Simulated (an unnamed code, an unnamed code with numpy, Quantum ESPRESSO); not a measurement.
# CaS (Oldhamite): band edges in two programs, part 4 of 4

Aim: do two plane-wave programs agree on the gap, masses and deformation potentials of CaS (Oldhamite)?

Quantum ESPRESSO 7.5 and the unnamed code; DFT PBE, scalar-relativistic, plane waves, GBRV ultrasoft pseudopotentials (the session's first sound run).

So far, hole density-of-states mass at 300 K (m_e): step 5 (transport from the interpolated bands, Quantum ESPRESSO) 1.69.

The database entry behind the starting cell differs from later determinations by our own check (0.1 to 0.3 % short, probably kX units), so it need not match the best structure at ambient conditions.

### Step 9. Bands over the whole zone, the unnamed code

This step: DFT PBE, scalar-relativistic, plane waves, PAW; PAW set soft_1 (unnamed code).

input.yaml

```yaml
crystal:
  lattice:
    - [0.0, 2.843, 2.843]
    - [2.843, 0.0, 2.843]
    - [2.843, 2.843, 0.0]
  atoms:
    - { symbol: Ca, position: [0.0, 0.0, 0.0] }
    - { symbol: S, position: [0.5, 0.5, 0.5] }
kpoints:
  mp_grid: { grid: [8, 8, 8] }
  band_path:
    path:
      - [[0.0, 0.0, 0.0], [0.5, 0.0, 0.5], [0.625, 0.25, 0.625]]
      - [[0.375, 0.375, 0.75], [0.0, 0.0, 0.0], [0.5, 0.5, 0.5], [0.5, 0.25, 0.75], [0.5, 0.0, 0.5]]
    npoints: 8
hamiltonian:
  xc: pbe
  pseudopotentials: { kind: paw, paw: { folder: soft_1 } }
scf:
  occupations: { method: gaussian, width: 0.01 }
  n_extra_bands: 8
output:
  eigenvalues: true
  boltztrap: { nscf_kmesh: [20, 20, 20] }
checkpoint:
  read: start.run
  write: ck
  compress: false
  write_wavefunctions: false
  write_every: 100000
```

On the command line:

```sh
dft run input.yaml --threads 4 --pin off --max-ram 9216MiB --backend cpu --events-out ev --progress --plain --runs-dir out
```

Numbers of over 12 decimals in the logs are rounded to 6 here.

Output:

```text
Warning: checkpoint.read: basis.xc_grid differs: saved 2, current 1 (points along each axis for each point of the dense box; where the key is left out runs that use forces, runs that use the stress, dielectric runs by a finite field, finite-displacement phonons, runs of phonons.displacement_patterns under a GGA or a meta-GGA, phonons by method: dfpt, dielectric runs by the response, runs on support functions, runs on [...]
[...]
--- Band table (eV; the first three rows and the last of 29) ---
  k-point 0: bands = [... 4 lower, -5.3027, 6.0331, 6.0331, 6.0331, 10.1956, 10.1956, 10.1956, 10.2166, ... 4 higher]
  k-point 1: bands = [... 4 lower, -5.1943, 5.3717, 5.8068, 5.8068, 10.1946, 10.4247, 10.4247, 10.9847, ... 4 higher]
  k-point 2: bands = [... 4 lower, -4.9191, 4.2043, 5.3614, 5.3614, 10.3216, 11.0059, 11.0059, 12.2171, ... 4 higher]
  k-point 28: bands = [... 4 lower, -4.5580, 4.2447, 4.2447, 4.4779, 10.8618, 10.8618, 12.0387, 12.4723, ... 4 higher]
[key lines of the parts left out:]
SCF converged after 3 iterations
Free energy (F): -2723.262623 eV
Fermi energy:    7.208294 eV
```

Elapsed: 1.3 s, on 4 threads of Intel Xeon Platinum 8488C (Sapphire Rapids), shared host; peak memory 0.46 GiB.

Numbers from this step:

```yaml
free_energy: -2723.2626 eV
energy_per_atom: -1361.6313 eV
volume_per_atom: 22.98 Å³/atom
gap_on_the_ground_state_mesh: 2.350 eV
direct_gap_on_the_ground_state_mesh: 3.160 eV
```

Electronic bands along the path, in eV, zero at the Fermi level of the run; v1 is the highest filled band, c1 the lowest empty one:

```csv
point,v3,v2,v1,c1,c2,c3,c4
Γ,-1.18,-1.18,-1.18,2.99,2.99,2.99,3.01
halfway,-3.15,-1.71,-1.71,1.93,3.98,4.04,4.73
X,-3.46,-1.99,-1.99,1.18,4.43,4.87,5.62
halfway,-3.40,-2.36,-2.05,1.59,4.70,5.23,5.51
U,-3.22,-3.05,-2.20,2.50,5.14,5.26,5.27
jump to K,-3.22,-3.05,-2.20,2.50,5.14,5.26,5.27
halfway,-3.28,-2.07,-2.06,3.45,3.78,4.08,4.67
Γ,-1.18,-1.18,-1.18,2.99,2.99,2.99,3.01
halfway,-3.00,-1.85,-1.85,3.11,3.80,3.80,5.01
L,-4.28,-2.34,-2.34,4.05,4.90,5.03,5.03
halfway,-3.81,-2.68,-2.35,3.81,4.13,5.28,5.59
W,-2.96,-2.96,-2.73,3.65,3.65,4.83,5.26
halfway,-3.34,-2.38,-2.38,1.98,4.66,5.15,5.43
X,-3.46,-1.99,-1.99,1.18,4.43,4.87,5.62
```

The electronic bands as a text plot (rows in eV, shown from -4.3 to 3.6 only):

```
    3.4 |+ ++              +    ++++++++   + +++
    3.1 |++                      ++++++++++++              +
    2.8 | +++                                               +
    2.4 |    +            +
    2.1 |                +                                   +
    1.8 |     ++++      +                                     +
    1.5 |         +    +                                       +
    1.1 |          ++++                                         +
    0.8 |
    0.5 |
    0.1 |
   -0.2 |
   -0.5 |
   -0.8 |
   -1.2 |**                          ****
   -1.5 | ****                     ***  ****
   -1.8 |     ********           **      ** *
   -2.2 |  **         ***********  **        ****             ***
   -2.5 |              **     **           *     *********  **
   -2.8 |    *           *  **   **                   *******
   -3.1 |     **         ***    *           *            * **
   -3.5 |       *********  *  **             **        **    ****
   -3.8 |                   **                 *      *
   -4.1 |                                       ******
         Γ           X  U|K            Γ         L        W     X
```

On this path the gap is indirect, 2.35 eV, with the valence top at Γ and the conduction bottom at X. The least direct gap is 3.16 eV.

### Step 10. Effective masses, the unnamed code

input.yaml, the sections that differ from step 9:

```yaml
kpoints:
  mp_grid: { grid: [8, 8, 8] }
output:
  eigenvalues: true
  eigenstates:
    kpoints:
      - [0.0, -0.5, -0.5]
      - [0.0, -0.49638018, -0.49638018]
      - [0.00361982, -0.5, -0.49638018]
      - [0.00361982, -0.49638018, -0.5]
      - [0.002559599, -0.497440401, -0.494880801]
      - [-0.002559599, -0.497440401, -0.5]
      - [0.002559599, -0.494880801, -0.497440401]
      - [-0.002559599, -0.5, -0.497440401]
      [... 98 more points cut here ...]
# crystal, hamiltonian, scf, checkpoint: as in step 9
```

Output:

```text
[...]
Crystal: 2 atoms, lattice volume = 45.958 Å³
Basis set: ecut = 420 eV, 893 PW (Γ)
Bands: 16, of which v1, the nominal top of the filled ones, is band 8 counted from 1 (7 counted from 0)
Symmetry: 48 space group operations
[...]
k-points: 29 of 512
[...]
--- Band table (eV; the first three rows and the last of 29) ---
  k-point 0: bands = [... 4 lower, -5.3027, 6.0331, 6.0331, 6.0331, 10.1956, 10.1956, 10.1956, 10.2166, ... 4 higher]
  k-point 1: bands = [... 4 lower, -5.1943, 5.3717, 5.8068, 5.8068, 10.1946, 10.4247, 10.4247, 10.9847, ... 4 higher]
  k-point 2: bands = [... 4 lower, -4.9191, 4.2043, 5.3614, 5.3614, 10.3216, 11.0059, 11.0059, 12.2171, ... 4 higher]
  k-point 28: bands = [... 4 lower, -4.5580, 4.2447, 4.2447, 4.4779, 10.8618, 10.8618, 12.0387, 12.4723, ... 4 higher]
[key lines of the parts left out:]
SCF converged after 3 iterations
Free energy (F): -2723.262623 eV
Fermi energy:    7.208294 eV
```

Elapsed: 0.71 s, on 4 threads; peak memory 0.42 GiB.

This step gave:

- gap: 2.350 eV
- least direct gap at the extrema: 3.160 eV

Principal masses from central differences at 0.008 and 0.03 1/Å; none where several bands meet, where no mass tensor could be fitted or where the gap at the point is too small for a parabola. Band extrema:

| band | point | k1 | k2 | k3 | valleys in the zone | degeneracy | E - E_VBM (eV) | direct gap there (eV) | m1 (m_e) | m2 (m_e) | m3 (m_e) | DOS mass of one valley (m_e) | conductivity mass (m_e) | non-parabolicity (1/eV) |
| --- | --- | --- | --- | --- | --- | --- | --- | --- | --- | --- | --- | --- | --- | --- |
| conduction | X | 0 | -0.5 | -0.5 | 3 | 1 | 2.35 | 3.16 | 0.31 | 0.31 | 1.42 | 0.515 | 0.42 | - |
| valence | Γ | 0 | 0 | 0 | 1 | 3 | 0 | 4.162 | - | - | - | - | - | - |

Cartesian directions of the cell. Directional masses, by row:

| band | point | branch from the edge | offset from the edge (eV) | m along 100 (m_e) | m along 010 (m_e) | m along 001 (m_e) | m along 110 (m_e) | m along 101 (m_e) | m along 011 (m_e) | m along 111 (m_e) |
| --- | --- | --- | --- | --- | --- | --- | --- | --- | --- | --- |
| conduction | X | 1 | 0 | 1.42 | 0.31 | 0.31 | 0.509 | 0.509 | 0.31 | 0.42 |
| valence | Γ | 1 | 0 | 1.21 | 1.21 | 1.21 | 1.2 | 1.2 | 1.2 | 0.851 |
| valence | Γ | 2 | 0 | 1.21 | 1.21 | 1.21 | 0.742 | 0.742 | 0.742 | 0.851 |
| valence | Γ | 3 | 0 | 0.227 | 0.227 | 0.227 | 0.257 | 0.257 | 0.257 | 0.269 |

The refined gap is 2.350 eV, within a few meV of the value on the ground-state mesh. The valence top is threefold here, which spin–orbit coupling would split.

### Step 11. Transport from the interpolated bands, the unnamed code

This step: DFT PBE, scalar-relativistic, plane waves, PAW; PAW set soft_1 (unnamed code with numpy post-processing).

Numbers from this step:

```
hole density-of-states mass at 300 K     : 1.68 m_e, all valleys
electron density-of-states mass at 300 K : 1.07 m_e, all valleys; rough where light
gap used                                 : 2.350 eV
```

Mean of the diagonal. The Seebeck coefficient by n-type doping:

```
n-type doping (cm^-3)  300 K (μV/K)  600 K (μV/K)  900 K (μV/K)
               1.0e17          -702          -793          -846
               1.0e18          -504          -594          -648
               3.0e18          -409          -500          -553
               1.0e19          -308          -397          -450
               3.0e19          -219          -304          -356
               1.0e20          -132          -207          -256
               3.0e20         -71.3          -128          -171
               1.0e21         -32.9           -65         -94.4
```

Mean of the diagonal. Table of Seebeck coefficient by p-type doping:

| p-type doping (cm^-3) | 300 K (μV/K) | 600 K (μV/K) | 900 K (μV/K) |
| --- | --- | --- | --- |
| 1.0e17 | 762 | 855 | 911 |
| 1.0e18 | 564 | 656 | 713 |
| 3.0e18 | 470 | 562 | 618 |
| 1.0e19 | 367 | 458 | 515 |
| 3.0e19 | 275 | 365 | 420 |
| 1.0e20 | 181 | 264 | 319 |
| 3.0e20 | 107 | 179 | 230 |
| 1.0e21 | 53.2 | 102 | 144 |

Settings: bands on 20×20×20 points, 1607 star functions (5 a point), sums on 120×120×120; no shift of the gap.

The thermal density-of-states mass of electrons, 1.1 mₑ, agrees with 1.1 mₑ from the curvature and the valley count.

### Step 12. Deformation potentials, the unnamed code

Numbers from this step:

| Item | Value |
| --- | --- |
| conduction volume potential | 5.814 eV, from the deepest semicore band |
| valence volume potential | 3.545 eV, from the deepest semicore band |
| C12 | 24.8 GPa |
| shear deformation potential b | -0.253 eV (Bir-Pikus, valence band at Γ) |
| shear deformation potential d | -2.97 eV (Bir-Pikus, valence band at Γ) |
| Ξu of the X valleys | 0.55 eV, Herring-Vogt Xi_u of that conduction valley |
| effective acoustic potentials | 5.83, 5 eV, electrons and holes, as the scattering model takes them: the volume part, with a shear part where a uniaxial potential or b and d were obtained; below cubic symmetry the r.m.s. over the strain directions that were run, each counted once |
| volume deformation potential of the gap | 2.269 eV, dE_gap/dlnV |
| pressure coefficient of the gap | -37.6 meV/GPa |

Central differences at +-0.005; hydro per unit volume strain; trig: xy = yz = xz; mean over a degenerate set; potential at the nuclei: smooth potential under a Gaussian of 0.2 Å, mean over atoms; neither reference gives absolute potentials. Deformation, by row:

```csv
strain,band,point,kx (Å⁻¹),ky (Å⁻¹),kz (Å⁻¹),"dE/d(strain), from the electrostatic potential at the nuclei (eV)",the same from the deepest semicore band (eV),lowest branch less the mean (eV),highest branch less the mean (eV)
hydro,conduction,X,-1.105,0,0,4.161,5.814,-,-
hydro,valence,Γ,0,0,0,1.892,3.545,0,0
zz,conduction,X,-1.105,0,0,3.978,5.631,-,-
zz,conduction,X,0,0,-1.105,4.528,6.181,-,-
zz,valence,Γ,0,0,0,1.894,3.546,-0.507,0.253
trig,conduction,X,-1.105,0,0,-0.006,-0.005,-,-
trig,valence,Γ,0,0,0,0.001,0.002,-10.29,5.145
```

One per cent more volume, by uniform scaling, moves the gap of 2.35 eV by +23 meV.

### Step 13. Zone-centre phonons and dielectric response, the unnamed code

Phonons follow from the second derivative of the energy, found here by linear response.

This step: DFT PBE, scalar-relativistic, plane waves, PAW; PAW set soft_1 (unnamed code).

input.yaml, the sections that differ from step 10:

```yaml
scf:
  occupations: { method: fixed }
output:
  eigenvalues: true
phonons:
  method: dfpt
  dielectric: true
  rigid_motions: translations
# crystal, kpoints, hamiltonian: as in step 10
# checkpoint: removed
```

Output:

```text
[...]
Crystal: 2 atoms, lattice volume = 45.958 Å³
Basis set: ecut = 420 eV, 893 PW (Γ), exchange–correlation on 54×54×54 points (8 copies of the dense FFT grid, shifted against one another)
Bands: 12, of which v1, the nominal top of the filled ones, is band 8 counted from 1 (7 counted from 0)
Symmetry: 48 space group operations
k-points: 59 of 512 (irreducible under 8 space group operations, time reversal used)
[...]
optical modes at Γ + LO–TO along q̂ = [1.0000, 0.0000, 0.0000]:
      ω (cm⁻¹)  modes    IR ((D/Å)²/amu)
[...]
optical modes at Γ + LO–TO along q̂ = [0.0000, 1.0000, 0.0000]:
      ω (cm⁻¹)  modes    IR ((D/Å)²/amu)
        221.49      2            14.4486
        340.43      1             7.2243
  optical modes at Γ + LO–TO along q̂ = [0.0000, 0.0000, 1.0000]:
      ω (cm⁻¹)  modes    IR ((D/Å)²/amu)
        221.49      2            14.4486
        340.43      1             7.2243
[key lines of the parts left out:]
SCF converged after 9 iterations
Free energy (F): -2723.262600 eV
Fermi energy:    6.033094 eV
```

Elapsed: 5.8 s, on 4 threads; peak memory 0.55 GiB; 21 s of CPU time.

Numbers from this step:

* VBM k: 0, 0, 0
* CBM k: 0, -0.5, -0.5
* Γ frequencies: 0, 0, 0, 221.5, 221.5, 221.5 cm⁻¹ (negative: imaginary), no LO-TO term
* point group: m-3m

ε∞:

```
5.02 0.00 0.00
0.00 5.02 0.00
0.00 0.00 5.02
```

ε₀ (ions relaxed, fixed cell):

```
11.85  0.00  0.00
 0.00 11.85  0.00
 0.00  0.00 11.85
```

Born charge (rows field, columns displacement) (e), principal values of the symmetric part by kind of site:

```
atom  atoms with these values    low  middle   high   mean
 Ca1                        1   2.36    2.36   2.36   2.36
  S2                        1  -2.36   -2.36  -2.36  -2.36
```

In full for Ca1:

```
2.36 0.00 0.00
0.00 2.36 0.00
0.00 0.00 2.36
```

The ions raise the dielectric constant from 5.02 to 11.9, as means over the axes. At Γ itself the modes leave out the LO-TO term; with it the longitudinal polar modes lie above their transverse partners.

### Step 14. Outcome

* gap: 2.35 (Quantum ESPRESSO), 2.35 (unnamed code) eV
* electron conductivity mass: 0.42 (Quantum ESPRESSO), 0.42 (unnamed code) mₑ
* Seebeck, n-type 1e19 cm⁻³, 300 K: -308 (Quantum ESPRESSO), -308 (unnamed code) µV/K
* Seebeck, p-type 1e19 cm⁻³, 300 K: 367 (Quantum ESPRESSO), 367 (unnamed code) µV/K
* volume deformation potential of the gap: 2.26 (Quantum ESPRESSO), 2.27 (unnamed code) eV
* pressure coefficient of the gap: -37.4 (Quantum ESPRESSO), -37.6 (unnamed code) meV/GPa
* bulk modulus: 60.3 (Quantum ESPRESSO), 60.3 (unnamed code) GPa
* C44: 33.8 (Quantum ESPRESSO), 33.8 (unnamed code) GPa
* shear deformation potential b: -0.249 (Quantum ESPRESSO), -0.253 (unnamed code) eV
* shear deformation potential d: -2.97 (Quantum ESPRESSO), -2.97 (unnamed code) eV
* ε∞: 5.03 (Quantum ESPRESSO), 5.02 (unnamed code)
* static dielectric constant: 11.9 (Quantum ESPRESSO), 11.9 (unnamed code)

The gaps differ by 5 meV. Among the quantities of the table that exceed 0.2 in their units, and the masses, the largest relative difference is in the shear deformation potential b (1.6 %), and the median over these 12 is 0.0 %. The programs use different potentials, which explains part of the differences. Potentials of a single edge depend on each program's reference level, so only differences of edges are ranked here. The runs shown took, of CPU time, 27 s in the unnamed code, on shared hosts. The strained runs behind the potentials are not shown. Semilocal functionals usually give gaps that are too small, and light masses that are too light along with them. Without spin–orbit coupling the valence top is threefold; the coupling would split off one band and change the heavy-hole masses.

[Launcher and loader lines and one remark on files are left out of these logs.]

[Logs are printed without paths, hosts, clocks, repeated set-up lines and the standing remarks that a program may print on its own settings, such as how far it seeks lower states.]

[Hosts, paths, dates, database ids (printed as entryN), source tags and the programs' standing remarks are cut or masked in the printed files.]
